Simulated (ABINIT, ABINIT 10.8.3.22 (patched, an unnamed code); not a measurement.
# AlP (P6_3mc): bands and cutoff in G0W0 with ABINIT

What does each rung of G0W0 on AlP (P6_3mc) cost, and what does it buy?

Program: ABINIT 10.8.3.22 (patched build). Level of theory: LDA and many-body steps on it, plane waves. Results are calculated unless marked as measured.

Report form: the programs' logs are mostly left out.

**1. Starting point**

It takes space group P6_3mc (No. 186, hexagonal). Conventional cell: a = 3.863 Å, b = 3.863 Å, c = 6.341 Å, α = 90.00°, β = 90.00°, γ = 120.00°. Nearest to Al lie 4 P at 2.37 to 2.38 Å. P has 4 Al at 2.37 to 2.38 Å nearest. Farther neighbours are not listed.

Structure file:

```cif
data_structure
_symmetry_space_group_name_H-M 'P6_3mc'
_symmetry_Int_Tables_number 186
_cell_length_a 3.8635
_cell_length_b 3.8635
_cell_length_c 6.3414
_cell_angle_alpha 90.000
_cell_angle_beta 90.000
_cell_angle_gamma 120.000
_cell_volume 81.97
loop_
_atom_site_label
_atom_site_type_symbol
_atom_site_symmetry_multiplicity
_atom_site_Wyckoff_symbol
_atom_site_fract_x
_atom_site_fract_y
_atom_site_fract_z
_atom_site_occupancy
Al1 Al 2 b 0.33333 0.66667 0.00007 1
P1 P 2 b 0.33333 0.66667 0.37493 1
```

The cell and positions are those that the Materials Project relaxed with its own functionals (PBE, PBE+U or r2SCAN), kept fixed. This is not the form that AlP usually takes at ambient conditions.

**2. Empty states on the mesh, 3×3×2 mesh, 212 bands**

This step: ABINIT 10.8.3.22 (patched build); DFT, LDA, plane waves, norm-conserving pseudopotentials.

The sums over transitions need many empty states on a uniform mesh; this step solves for them.

The input, run.abi:

```
acell 3*1.0 Angstrom
rprim 
  3.863482788917 0.000000000021 0.000000000000
  -1.931741394477 3.345874242275 0.000000000000
  0.000000000000 0.000000000000 6.341443150000
ntypat 2
znucl 13 15
natom 4
typat 1 1 2 2
xred 
  0.333333333333 0.666666666667 0.000069000000
  0.666666666667 0.333333333333 0.500069000000
  0.333333333333 0.666666666667 0.374931000000
  0.666666666667 0.333333333333 0.874931000000
pp_dirpath "pseudos"
pseudos "Al.upf, P.upf"
ecut 18
ngkpt 3 3 2
nshiftk 1
shiftk 0 0 0
kptopt 1
chksymbreak 0
iscf -2
irdden 1
istwfk *1
nband 212
nbdbuf 18
tolwfr 1e-09
nstep 60
prtvol 0
indata_prefix "in"
outdata_prefix "out"
tmpdata_prefix "tmp"
```

Run with:

```bash
$ abinit run.abi > log
```

The job ended after 90 s (1 MPI rank of Arm Neoverse V1, shared host; peak memory 0.1 GiB).

Numbers from this step:

| Item | Value |
| --- | --- |
| gap | 2.102 eV |
| k of the valence top | 0, 0, 0 |
| k of the conduction bottom | 0.3333, 0.3333, 0 |
| least direct gap | 2.257 eV |
| k points computed | 6 |
| lowest point of the top converged band, above the valence top | 89.5883 eV |

On this mesh the gap is 2.102 eV.

The density comes from a self-consistent run that is not shown.

**3. Screening, 3×3×2 mesh, 31 bands, screening to 62.6 eV**

The RPA dielectric matrix is built and inverted for each q.

This step: RPA screening on LDA, plane waves, norm-conserving pseudopotentials.

Changes to run.abi since step 2:

```diff
@@ -22,10 +22,11 @@
 chksymbreak 0
-iscf -2
-irdden 1
 istwfk *1
-nband 212
-nbdbuf 18
-tolwfr 1e-09
-nstep 60
-prtvol 0
+occopt 1
+irdwfk 1
+optdriver 3
+nband 31
+ecuteps 2.3
+inclvkb 2
+awtr 1
+symchi 1
 indata_prefix "in"
```

Run with:

```bash
$ abinit run.abi > log
```

Wall time 4.6 s (1 MPI rank); peak memory 0.09 GiB.

Numbers from this step:

| Quantity | Value |
| --- | --- |
| ε∞ with local fields, on this mesh, along the program's q direction | 11.84 |
| the same without local fields | 13.55 |
| plasma frequency | 16.41 eV |
| plane waves in the screening matrix | 99 |

Local fields lower ε∞ by 13 %. On a Γ-centred mesh this coarse the value itself is usually too large, while a short band sum pulls it down.

**4. 31 bands, 62.6 eV**

The self-energy is evaluated for the states that the input lists, and the levels follow from it, in one-shot runs by the linearised quasiparticle equation.

This step: G0W0 on LDA, plane waves, norm-conserving pseudopotentials.

Changes to run.abi since step 3:

```diff
@@ -25,8 +25,17 @@
 irdwfk 1
-optdriver 3
+optdriver 4
 nband 31
+gwcalctyp 0
+ecutsigx 18
+symsigma 1
+nkptgw 2
+kptgw 
+  0.0000000000 0.0000000000 0.0000000000
+  0.3333333333 0.3333333333 0.0000000000
+bdgw 
+  7 10
+  6 11
 ecuteps 2.3
-inclvkb 2
-awtr 1
-symchi 1
+irdscr 1
+ppmodel 1
 indata_prefix "in"
```

Run with:

```bash
$ abinit run.abi > log
```

It took 3.3 s on 1 MPI rank; peak memory 0.1 GiB.

This step gave:

| Item | Value |
| --- | --- |
| G0W0 gap on the points computed | 2.821 eV |
| starting gap on the mesh | 2.102 eV |
| k of the valence top | 0, 0, 0 |
| k of the conduction bottom | 0.3333, 0.3333, 0 |
| Z at the valence top | 0.779 |
| Z at the conduction bottom | 0.806 |
| least direct G0W0 gap on the computed points | 3.158 eV |

The gap on the mesh goes from 2.10 eV to 2.82 eV, a correction of +0.72 eV.

**5. Screening, 3×3×2 mesh, 83 bands, screening to 114.3 eV**

This step: RPA screening on LDA, plane waves, norm-conserving pseudopotentials.

Changes to run.abi since step 4:

```diff
@@ -25,17 +25,8 @@
 irdwfk 1
-optdriver 4
-nband 31
-gwcalctyp 0
-ecutsigx 18
-symsigma 1
-nkptgw 2
-kptgw 
-  0.0000000000 0.0000000000 0.0000000000
-  0.3333333333 0.3333333333 0.0000000000
-bdgw 
-  7 10
-  6 11
-ecuteps 2.3
-irdscr 1
-ppmodel 1
+optdriver 3
+nband 83
+ecuteps 4.2
+inclvkb 2
+awtr 1
+symchi 1
 indata_prefix "in"
```

Run with:

```bash
$ abinit run.abi > log
```

Elapsed: 15 s, on 1 MPI rank; peak memory 0.16 GiB.

This step gave:

* ε∞ with local fields, on this mesh, along the program's q direction: 11.84
* the same without local fields: 13.56
* plasma frequency: 16.41 eV
* plane waves in the screening matrix: 245

**6. 83 bands, 114.3 eV**

This step: G0W0 on LDA, plane waves, norm-conserving pseudopotentials.

Changes to run.abi since step 5:

```diff
@@ -25,8 +25,17 @@
 irdwfk 1
-optdriver 3
+optdriver 4
 nband 83
+gwcalctyp 0
+ecutsigx 18
+symsigma 1
+nkptgw 2
+kptgw 
+  0.0000000000 0.0000000000 0.0000000000
+  0.3333333333 0.3333333333 0.0000000000
+bdgw 
+  7 10
+  6 11
 ecuteps 4.2
-inclvkb 2
-awtr 1
-symchi 1
+irdscr 1
+ppmodel 1
 indata_prefix "in"
```

Run with:

```bash
$ abinit run.abi > log
```

Run time: 19 s. Hardware: 1 MPI rank; peak memory 0.18 GiB.

This step gave:

```yaml
g0w0_gap_on_the_points_computed: 2.904 eV
starting_gap_on_the_mesh: 2.102 eV
k_of_the_valence_top: 0, 0, 0
k_of_the_conduction_bottom: 0.3333, 0.3333, 0
z_at_the_valence_top: 0.768
z_at_the_conduction_bottom: 0.798
least_direct_g0w0_gap_on_the_computed_points: 3.176 eV
```

Against G0W0 in ABINIT (3×3×2 mesh, 31 bands, screening to 62.6 eV, Godby-Needs plasmon pole), the gap moves by +0.083 eV.

**7. Screening, 3×3×2 mesh, 194 bands, screening to 176.9 eV**

This step: RPA screening on LDA, plane waves, norm-conserving pseudopotentials.

Changes to run.abi since step 6:

```diff
@@ -25,17 +25,8 @@
 irdwfk 1
-optdriver 4
-nband 83
-gwcalctyp 0
-ecutsigx 18
-symsigma 1
-nkptgw 2
-kptgw 
-  0.0000000000 0.0000000000 0.0000000000
-  0.3333333333 0.3333333333 0.0000000000
-bdgw 
-  7 10
-  6 11
-ecuteps 4.2
-irdscr 1
-ppmodel 1
+optdriver 3
+nband 194
+ecuteps 6.5
+inclvkb 2
+awtr 1
+symchi 1
 indata_prefix "in"
```

Run with:

```bash
$ abinit run.abi > log
```

It took 58 s on 1 MPI rank; peak memory 0.38 GiB.

Numbers from this step:

| Quantity | Value |
| --- | --- |
| ε∞ with local fields, on this mesh, along the program's q direction | 11.85 |
| the same without local fields | 13.56 |
| plasma frequency | 16.41 eV |
| plane waves in the screening matrix | 427 |

**8. 194 bands, 176.9 eV**

This step: G0W0 on LDA, plane waves, norm-conserving pseudopotentials.

Changes to run.abi since step 7:

```diff
@@ -25,8 +25,17 @@
 irdwfk 1
-optdriver 3
+optdriver 4
 nband 194
+gwcalctyp 0
+ecutsigx 18
+symsigma 1
+nkptgw 2
+kptgw 
+  0.0000000000 0.0000000000 0.0000000000
+  0.3333333333 0.3333333333 0.0000000000
+bdgw 
+  7 10
+  6 11
 ecuteps 6.5
-inclvkb 2
-awtr 1
-symchi 1
+irdscr 1
+ppmodel 1
 indata_prefix "in"
```

Run with:

```bash
$ abinit run.abi > log
```

Wall time 1.9 min (1 MPI rank); peak memory 0.44 GiB.

Numbers from this step:

- G0W0 gap on the points computed: 3.007 eV
- starting gap on the mesh: 2.102 eV
- k of the valence top: 0, 0, 0
- k of the conduction bottom: 0.3333, 0.3333, 0
- least direct G0W0 gap on the computed points: 3.237 eV

Against G0W0 in ABINIT (3×3×2 mesh, 83 bands, screening to 114.3 eV, Godby-Needs plasmon pole), the gap moves by +0.103 eV.

**9. The runs together**

Times are wall times on 1 MPI rank of Arm Neoverse V1, shared host, good to a factor of about two. A run's time includes the screening step that it read.

```tsv
run	mesh	bands	screening cutoff (eV)	DFT gap (eV)	gap on the mesh (eV)	direct (eV)	ε∞ used	time
31 bands, 62.6 eV	3×3×2	31	62.6	2.102	2.821	3.158	11.84	7.9 s
83 bands, 114.3 eV	3×3×2	83	114.3	2.102	2.904	3.176	11.84	34 s
194 bands, 176.9 eV	3×3×2	194	176.9	2.102	3.007	3.237	11.85	2.9 min
```

**10. Results**

```yaml
31_bands_62p6_ev: 2.821 eV
83_bands_114p3_ev: 2.904 eV
194_bands_176p9_ev: 3.007 eV
known_limits: not at the basis limit; coarse k mesh
```

**Reading.** From the first rung to the last the gap moves by +0.19 eV for 22 times the time. The steps are not yet shrinking, so no limit is drawn. In the G0W0 runs levels were corrected at 2 k points alone, so a gap called «on the mesh» is the least over those, and an edge elsewhere would be missed. A denser mesh or path gives a starting gap of 1.81 eV: the GW mesh misses a band edge, so its gaps are not the fundamental one. The 3×3×2 mesh is coarse for this cell, which bears on the long-range parts of exchange and screening.

[Paths, hosts, dates, memory and timing lines, banners, echoed tables and standing remarks are left out of the program output.]

[Logs are printed without paths, hosts, clocks, repeated set-up lines and the standing remarks that a program may print on its own settings, such as how far it seeks lower states.]

[Runs of the session that timed out or met a known fault of the program may be left out.]

[Hosts, paths, dates, database ids (printed as entryN), source tags and the programs' standing remarks are cut or masked in the printed files.]

[G0W0 gaps are taken among the corrected bands and points alone; a level outside them can change the order at an edge.]

[Where the unnamed code stands beside ABINIT at settings called matched, ABINIT's density can come from a denser mesh and the files from another edition; pairs whose starting gaps differed by over 0.03 eV were left out, so agreement reads better than it is.]
